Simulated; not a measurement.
## What other settings do to the phonons of MgH2 (Fm-3m)

Wanted: the effect of changed and faulty phonon settings on MgH2 (Fm-3m).

Calculated with an electronic-structure code; DFT PBEsol, scalar-relativistic, plane waves, norm-conserving pseudopotentials.

### 1. The structure

The structure is cubic, space group Fm-3m (No. 225). Conventional cell: a = 4.729 Å, b = 4.729 Å, c = 4.729 Å, α = 90.00°, β = 90.00°, γ = 90.00°. Nearest to Mg lie 8 H at 2.05 Å. Nearest to H lie 4 Mg at 2.05 Å. Farther neighbours are not listed.

### 2. Modes at Γ

The cell comes from relaxations at this level that are not shown. The zone centre comes first: it holds the modes that light can see, as far as symmetry allows. No field response is asked, since the mesh shows no gap.

input.yaml reads:

```yaml
crystal:
  lattice:
    - [0.0, 2.3644772613, 2.3644772613]
    - [2.3644772613, 0.0, 2.3644772613]
    - [2.3644772613, 2.3644772613, 0.0]
  atoms:
    - { symbol: Mg, position: [0.0, 0.0, 0.0] }
    - { symbol: H, position: [0.75, 0.75, 0.75] }
    - { symbol: H, position: [0.25, 0.25, 0.25] }
kpoints:
  mp_grid: { grid: [16, 16, 16] }
hamiltonian:
  xc: pbesol
  pseudopotentials: { kind: nc }
scf:
  occupations: { method: methfessel_paxton, width: 0.15 }
output:
  eigenvalues: true
phonons:
  method: dfpt
```

Launch:

```sh
dft run input.yaml --threads 4 --pin off --max-ram 7168MiB --backend cpu --events-out ev --progress --plain --runs-dir out
```

Numbers of over 12 decimals in the logs are rounded to 6 here.

What it wrote:

```text
zone centre: on kpoints.mp_grid the ground state, and the responses unless they are solved on pairs of k-points, stand on 349 of the mesh's 4096 k-points, reduced under 8 symmetry operations, with k and −k counted as one. Each operation leaves every solved displacement unchanged or reverses it
Engine: dft, aarch64-unknown-linux-gnu
Pseudopotentials: kind: nc
Pseudopotential: Mg, nc, valence charge 10, recommended cutoff 1142.878222 eV (normal), Mg.nc.paw (PseudoDojo's, or run here from an input of PseudoDojo's: the run reads no file of this project's for it)
Pseudopotential: H, nc, valence charge 1, recommended cutoff 979.609905 eV (normal), H.nc.paw (PseudoDojo's, or run here from an input of PseudoDojo's: the run reads no file of this project's for it)
Functional definition: PBEsol
  exchange = pbesol_x
  correlation = pbesol_c
Crystal: 3 atoms, lattice volume = 26.438 Å³
Basis set: ecut = 1142.878222 eV, 2277 PW (Γ), exchange–correlation on 80×80×80 points (8 copies of the dense FFT grid, shifted against one another)
Bands: 10, of which v1, the nominal top of the filled ones, is band 6 counted from 1 (5 counted from 0)
Symmetry: 48 space group operations
k-points: 349 of 4096 (irreducible under 8 space group operations, time reversal used)
Non-local potential: Mg, projectors of the file, l = 0: 2, l = 1: 2
Non-local potential: H, projectors of the file, l = 0: 2, l = 1: 1
Initial density: superposition of atomic densities (chi_scale 0.1, normalization cell, long waves kept (reshape's long-wave potential 0.00 eV rms))
Initial wavefunctions: pseudopotential atomic-orbital guess
Functional: x = pbesol(κ = 0.804, μ = 0.123457), c = pbesol(β = 0.046)
SCF iter   1: F=—  HF=-1645.905648 eV  |F-HF|=—  |Δ(HF+E_count)|=         —  Δρ=8.41e-2  dr2=1.61e0  ethr=3.10e-3  ⟨swp⟩=5.8  Hψ=23527  notcnv=0
preconditioner: auto → none  [metal: Δε(μ)=0.082 eV  Ē_g=12.091 eV  σ=0.150 eV  W_gap=0.42  n_scr=8 (ndim 8)  ℏωp=14.4 eV  f_vac=0.000  D(μ)=0.12/eV (n_scr^D=0)  sad-step TF]
SCF iter   2: F=—  HF=-1645.527337 eV  |F-HF|=—  |Δ(HF+E_count)|=   3.78e-1  S|Δr|=    0.00e0  Δρ=4.55e-2  dr2=5.44e-1  ethr=3.10e-3  ⟨swp⟩=2.0  Hψ=7658  notcnv=0
SCF iter   3: F=—  HF=-1645.343620 eV  |F-HF|=—  |Δ(HF+E_count)|=   1.84e-1  S|Δr|=    0.00e0  Δρ=5.30e-3  dr2=2.55e-3  ethr=3.10e-3  ⟨swp⟩=2.5  Hψ=5864  notcnv=0  defer=2
SCF iter   4: F=—  HF=-1645.344879 eV  |F-HF|=—  |Δ(HF+E_count)|=   1.26e-3  S|Δr|=    0.00e0  Δρ=9.56e-4  dr2=1.04e-4  ethr=2.13e-5  ⟨swp⟩=2.3  Hψ=5038  notcnv=0  defer=1
SCF iter   5: F=—  HF=-1645.344857 eV  |F-HF|=—  |Δ(HF+E_count)|=   2.19e-5  S|Δr|=    0.00e0  Δρ=1.48e-4  dr2=5.32e-6  ethr=8.69e-7  ⟨swp⟩=2.3  Hψ=5475  notcnv=0  defer=1
SCF iter   6: F=—  HF=-1645.344858 eV  |F-HF|=—  |Δ(HF+E_count)|=   1.30e-7  S|Δr|=    0.00e0  Δρ=8.34e-6  dr2=1.22e-8  ethr=4.43e-8  ⟨swp⟩=1.9  Hψ=4030  notcnv=0  defer=1
SCF iter   7: F=—  HF=-1645.344858 eV  |F-HF|=—  |Δ(HF+E_count)|=   5.11e-7  S|Δr|=    0.00e0  Δρ=4.52e-7  dr2=2.47e-11  ethr=1.02e-10  ⟨swp⟩=2.2  Hψ=4395  notcnv=0  defer=1
SCF iter   8: F=-1645.344858 eV  HF=-1645.344858 eV  |F-HF|=4.55e-13  |Δ(HF+E_count)|=  1.59e-12  S|Δr|=    0.00e0  Δρ=5.19e-8  dr2=8.72e-14  ethr=1.00e-12  ⟨swp⟩=7.0  Hψ=18377  notcnv=0
SCF 1 converged in 8 iterations: F = -1645.344858 eV  dr2 = 8.72e-14
DFPT response loops at Γ: preconditioner auto → Kerker (q_TF=auto, 2.392 Å⁻¹) (partly filled bands, converged f_vac=0.000); β = 1.00, the filter's whole step (`scf.mixing.beta` (0.50) is not read by the response loops under this deck's `scf.mixing.preconditioner`; to damp them name `kerker` or `kerker_dos`, under which they read `scf.mixing.beta`, and type it under 1.00, their step now; both keys bind the ground state too); Broyden in place of MSR1
SCF converged after 8 iterations
Stability not checked: this state was not tested for a lower state beside it, because cold or Methfessel-Paxton smearing, or corrected tetrahedra, fill the levels in a way that the test cannot read (fill_not_monotonic; see scf.lower_state_search)
Free energy (F): -1645.344858 eV
Harris-Foulkes:  -1645.344858 eV  (|F-HF|=4.55e-13)
Internal energy: -1645.344843 eV  (E = F + TS)
E sigma→0 (E₀):  -1645.344854 eV
Entropy (-TS):   -0.000015 eV (-0.005 meV/atom)
Fermi energy:    5.747622 eV
--- Per-component energies (eV) ---
  E_band       = -361.184304
  E_kinetic    = 954.032706
  E_local      = -1695.755771  (includes V_loc(G=0)·N_el)
  E_nonlocal   = -498.634048
  E_hartree    = 590.900730
  E_xc         = -231.727285
  E_vxc        = -302.628647  (∫ρ·V_xc dr)
  E_ewald      = -764.161176
  E_smearing   = -0.000015  (= −TS)
  E_closure    = 0.000000  (closes the sum)
  Σ components = -1645.344858   (vs F -1645.344858, Δ=0.00e0)
--- Band table (eV; the first three rows and the last of 349) ---
  k-point 0: bands = ["-70.3374", "-37.2781", "-37.2781", "-37.2781", "-4.3526", "6.8761", "15.1466", "15.1466", "15.1466", "17.7240"]
  k-point 1: bands = ["-70.3374", "-37.2789", "-37.2782", "-37.2782", "-4.2794", "6.7026", "14.7096", "15.0228", "15.0228", "17.9779"]
  k-point 2: bands = ["-70.3372", "-37.2812", "-37.2786", "-37.2786", "-4.0607", "6.1994", "13.9307", "14.7626", "14.7626", "17.3973"]
  k-point 348: bands = ["-70.3354", "-37.2921", "-37.2921", "-37.2858", "1.3079", "1.3079", "6.6034", "7.2236", "15.5997", "15.5997"]
--- Phonons (Γ-DFPT): 2 representative perturbations + reference, on 349 of 4096 k-points (Σ response iterations 6) ---
  k mesh reduced under 8 symmetry operations, with k and −k counted as one. Each operation leaves every solved displacement unchanged or reverses it
  ASR residual: 1.200e-3 → 0.000e0 eV/Å²; symmetrization residual: 1.173e-6 eV/Å²
  ASR residual per site (eV/Å²): 1.20e-3 2.34e-6 2.34e-6
  Γ frequencies (cm⁻¹): 0.00 0.00 0.00 707.58 707.58 707.58 1123.54 1123.54 1123.54
  non-analytic LO–TO correction: not included (Born effective charges unavailable; polar crystals: no LO–TO splitting at Γ)
```

Run time: 19 s. Hardware: 4 threads of Arm Neoverse V2, shared host; peak memory 0.97 GiB.

The column dr2 measures how far the density is from self-consistency, as an energy; F and HF (Harris–Foulkes) agree once it is small.

Numbers from this step:

```
volume per atom                                         : 8.813 Å³
gap on the k-mesh                                       : 0 eV
sum-rule residual before enforcement                    : 0.001200 eV/Å²
point group                                             : m-3m
highest optical mode at the zone centre (no LO-TO term) : 1124 cm⁻¹
lowest optical zone-centre mode                         : 707.6 cm⁻¹
```

Patterns of degenerate modes are one choice out of their space. Modes at Γ, with each element's share of the kinetic energy:

```csv
mode,frequency (cm⁻¹),symmetry,Mg %,H %
1,0.0,acoustic,92,8
2,0.0,acoustic,92,8
3,0.0,acoustic,92,8
4,707.6,T1u,8,92
5,707.6,T1u,8,92
6,707.6,T1u,8,92
7,1123.5,T2g,0,100
8,1123.5,T2g,0,100
9,1123.5,T2g,0,100
```

Displacements in mode 6 (707.6 cm⁻¹), the largest set to 1:
```
Mg1  0.00 -0.01 -0.08
H2   0.02  0.08  1.00
H3   0.02  0.08  1.00
```

Displacements in mode 7 (1123.5 cm⁻¹), the largest set to 1:
```
Mg1  0.00  0.00  0.00
H2   0.00  0.45  1.00
H3   0.00 -0.45 -1.00
```

Before it was imposed, the acoustic sum rule was missed by 0.0012 eV/Å². Small misses are needed for a sound result but don't prove that mesh and cutoff are converged. The lowest optical mode is real, 708 cm⁻¹.

### 3. The dispersion

Stability and thermal properties need the whole zone. Linear response on a 4×4×4 q mesh gives force constants as far as a supercell of that size would.

Edit input.yaml of step 2 so:

```diff
@@ -20 +20,8 @@
   method: dfpt
+  qmesh: [4, 4, 4]
+  temperatures: { t_max: 1000, t_step: 50 }
+  qpath:
+    path:
+      - [[0.0, 0.0, 0.0], [0.5, 0.0, 0.5], [0.625, 0.25, 0.625]]
+      - [[0.375, 0.375, 0.75], [0.0, 0.0, 0.0], [0.5, 0.5, 0.5], [0.5, 0.25, 0.75], [0.5, 0.0, 0.5]]
+    npoints: 10
```

What it wrote:

```text
Warning: phonons: the dynamical matrix that this run interpolates holds no multipole term above the dipole-dipole one, and a site of this crystal is no centre of inversion, so its interpolated transverse optical and acoustic branches and sound speeds can stay off near Gamma, and the density of states and the thermodynamics with them. What a run solves at a wave vector of phonons.qpoints, Gamma apart, where the deck admits one, is free of this, and under fd what a larger phonons.supercell samples
[...]
Crystal: 3 atoms, lattice volume = 26.438 Å³
Basis set: ecut = 1142.878222 eV, 2277 PW (Γ), exchange–correlation on 80×80×80 points (8 copies of the dense FFT grid, shifted against one another)
Bands: 10, of which v1, the nominal top of the filled ones, is band 6 counted from 1 (5 counted from 0)
Symmetry: 48 space group operations
k-points: 145 of 4096
[...]
SCF iter   1: F=—  HF=-1645.905635 eV  |F-HF|=—  |Δ(HF+E_count)|=         —  Δρ=8.41e-2  dr2=1.61e0  ethr=3.10e-3  ⟨swp⟩=5.8  Hψ=9785  notcnv=0
[...]
SCF iter   8: F=-1645.344858 eV  HF=-1645.344858 eV  |F-HF|=4.55e-13  |Δ(HF+E_count)|=  1.36e-12  S|Δr|=    0.00e0  Δρ=5.20e-8  dr2=8.87e-14  ethr=1.00e-12  ⟨swp⟩=7.0  Hψ=7557  notcnv=0
SCF 1 converged in 8 iterations: F = -1645.344858 eV  dr2 = 8.87e-14
[...]
iter 1 solved again at ethr=3.64e-8 eV; its pass at ethr=3.10e-3 eV (dr2=4.37e-6 eV) is discarded
SCF iter   1: F=—  HF=-1645.344857 eV  |F-HF|=—  |Δ(HF+E_count)|=         —  Δρ=3.36e-7  dr2=1.02e-11  ethr=3.64e-8  ⟨swp⟩=4.2  Hψ=15349  notcnv=0
eigensolver tolerance schedule: the retry pair's looser diagonalisation over-reported the residual by 428961.41 of it (diagonalisation noise at an unbounded share of the residual, at the tolerance the schedule requests for it); recorded, not acted on — ethr = c·dr2/N_el stays at c = 1.0e-1
[...]
SCF iter   2: F=—  HF=-1645.344858 eV  |F-HF|=—  |Δ(HF+E_count)|=   5.94e-7  S|Δr|=    0.00e0  Δρ=1.98e-7  dr2=3.70e-12  ethr=1.00e-12  ⟨swp⟩=3.7  Hψ=7107  notcnv=0
SCF iter   3: F=-1645.344858 eV  HF=-1645.344858 eV  |F-HF|=0.00e0  |Δ(HF+E_count)|=  2.27e-13  S|Δr|=    0.00e0  Δρ=1.24e-7  dr2=1.39e-12  ethr=1.00e-12  ⟨swp⟩=1.0  Hψ=3480  notcnv=0
SCF 2 converged in 3 iterations: F = -1645.344858 eV  dr2 = 1.39e-12
phonons: the bands overlap, so this run is a metal and interpolates without the dipole-dipole term. If the crystal is really an insulator or semiconductor, its LO-TO splitting is missing
NSCF: frozen V_eff on 145 k-points
WARN: eigensolver did not converge in 26 slots of this pass, the one above among them; of largest residual over every band (k=90): 1 band(s) unlocked (lowest unlocked band 9, counted from 0; max residual 2.51e-3 eV among the unlocked bands, 2.51e-3 eV over every band); of lowest unlocked band (k=1): band 9
[...]
DFPT response loops at q = (0, 0, 0) (fractional): preconditioner auto → Kerker (q_TF=auto, 2.392 Å⁻¹) (partly filled bands, converged f_vac=0.000); β = 1.00, the filter's whole step (`scf.mixing.beta` (0.50) is not read by the response loops under this deck's `scf.mixing.preconditioner`; to damp them name `kerker` or `kerker_dos`, under which they read `scf.mixing.beta`, and type it under 1.00, their step now; both keys bind the ground state too); Broyden in place of MSR1
[...]
phonons.qmesh, q = [0.0000, 0.2500, -0.5000]: its response loops start from zero, take more passes and end by a threshold: the memory limit or budget leaves too little room for the subspace of the ground state's own states beside the solves, or none could be made (phonons.method)
[...]
SCF converged after 8 iterations
[...]
Free energy (F): -1645.344858 eV
[...]
Internal energy: -1645.344843 eV  (E = F + TS)
E sigma→0 (E₀):  -1645.344854 eV
Entropy (-TS):   -0.000015 eV (-0.005 meV/atom)
Fermi energy:    5.747622 eV
[...]
--- Band table (eV; the first three rows and the last of 145) ---
[...]
--- Phonons (Γ-DFPT): 2 representative perturbations + reference (Σ response iterations 5) ---
  ASR residual: 1.194e-3 → 0.000e0 eV/Å²; symmetrization residual: 2.142e-6 eV/Å²
  ASR residual per site (eV/Å²): 1.19e-3 1.49e-7 1.49e-7
  Γ frequencies (cm⁻¹): 0.00 0.00 0.00 707.58 707.58 707.58 1123.54 1123.54 1123.54
--- Phonons (arbitrary-q DFPT): 8 irreducible q on the 4×4×4 mesh ---
  q = [0.0000, 0.0000, 0.0000] (star 1, of the zone-centre solve; hermiticity 1.25e-6, symmetrization 5.96e-15): -0.00 0.00 0.00 707.58 707.58 707.58 1123.54 1123.54 1123.54
  q = [0.0000, 0.0000, 0.2500] (star 8, 2 solved perturbations on 2176 of 4096 k-point pairs; hermiticity 2.20e-8, symmetrization 1.06e-12, the responses' own estimated error 1.3e-5 eV/Å²): 135.58 135.58 188.31 811.53 811.53 850.11 1077.74 1077.74 1089.17
[...]
q = [0.0000, 0.2500, 0.2500] (star 6, 4 solved perturbations in 3616 linear systems a pass and spin channel, the states on 1160 of 4096 k-point pairs; hermiticity 2.86e-8, symmetrization 7.82e-13, the responses' own estimated error 1.4e-5 eV/Å²): 86.40 86.40 251.13 565.69 565.69 797.72 1090.59 1159.77 1159.77
[...]
sum rule: each row above includes the acoustic sum rule's correction from the zone centre's row sums; it moved no ω² by more than (3.65 cm⁻¹)²
  mesh force constants: q→R imaginary residual 6.19e-18; ASR residual 1.194e-3 → 0.000e0 eV/Å²; symmetrization residual 3.553e-15 eV/Å²
  interpolated dispersion: 62 rows × 9 modes
  density of states and harmonic sums: on the 24×24×24 q-mesh, interpolated from the force constants of a 4×4×4 supercell (no non-analytic term)
  largest difference from the sums on the solved wave vectors: F 4.80e-2 eV, S 7.72e-5 and C_V 2.90e-5 eV/K
  zero-point energy: 0.358696 eV/cell   skipped modes (ω ≤ 0): 206, of them read as no rigid motion or as one in doubt: 203 (5.054e-1 modes/cell left out, lowest -1276.12 cm⁻¹)   left out of the sums: 5.62e-2 of the cell's modes: C_V's classical limit lies that fraction below 3 k_B per atom; for a crystal, a wire or a layer, F and S can be off by more, and a phonons.interpolated_qmesh denser along its periods is the remedy for the sampling
```

The job ended after 12 min (4 threads; peak memory 6.2 GiB).

Numbers from this step:

* sum-rule residual before enforcement: 0.001194 eV/Å²
* lowest frequency on the path: -1276 cm⁻¹
* highest frequency on the path or at a solved wavevector: 1272 cm⁻¹
* lowest mode on the q mesh (acoustic modes at Γ apart): -1276 cm⁻¹

Frequencies (cm⁻¹) solved at each irreducible wavevector; negative means imaginary. Frequencies by wavevector, by row:

```csv
q in reciprocal lattice units,star,mode 1,mode 2,mode 3,mode 4,mode 5,mode 6,mode 7,mode 8,mode 9
0 0 0,1,0,0,0,707.6,707.6,707.6,1124,1124,1124
0 0 0.25,8,135.6,135.6,188.3,811.5,811.5,850.1,1078,1078,1089
0 0 -0.5,4,172.3,172.3,276.4,974.1,974.1,979.5,979.5,1029,1041
0 0.25 0.25,6,86.4,86.4,251.1,565.7,565.7,797.7,1091,1160,1160
0 0.25 -0.5,24,-377,178.1,220.6,278.3,649.3,688.8,1152,1161,1218
0 0.25 -0.25,12,-150.2,174,264.1,329.4,899.9,922.9,1046,1085,1199
0 -0.5 -0.5,3,-1276,197.1,197.1,333.2,333.2,355.7,1205,1205,1272
0.25 -0.5 -0.25,6,-612,-547,197.2,272,272,1008,1008,1236,1242
```

Symmetry leaves 8 wavevectors to solve. The lowest mode among them, the acoustic zeros apart, lies at q = (0, -0.5, -0.5) and is imaginary, 1276.1i cm⁻¹, so the energy falls along it.

(Part 1 of 3 ends here.)

[Logs are printed without paths, hosts, clocks, repeated set-up lines and the standing remarks that a program may print on its own settings, such as how far it seeks lower states.]

[Hosts, paths, dates, database ids (printed as entryN), source tags and the programs' standing remarks are cut or masked in the printed files.]
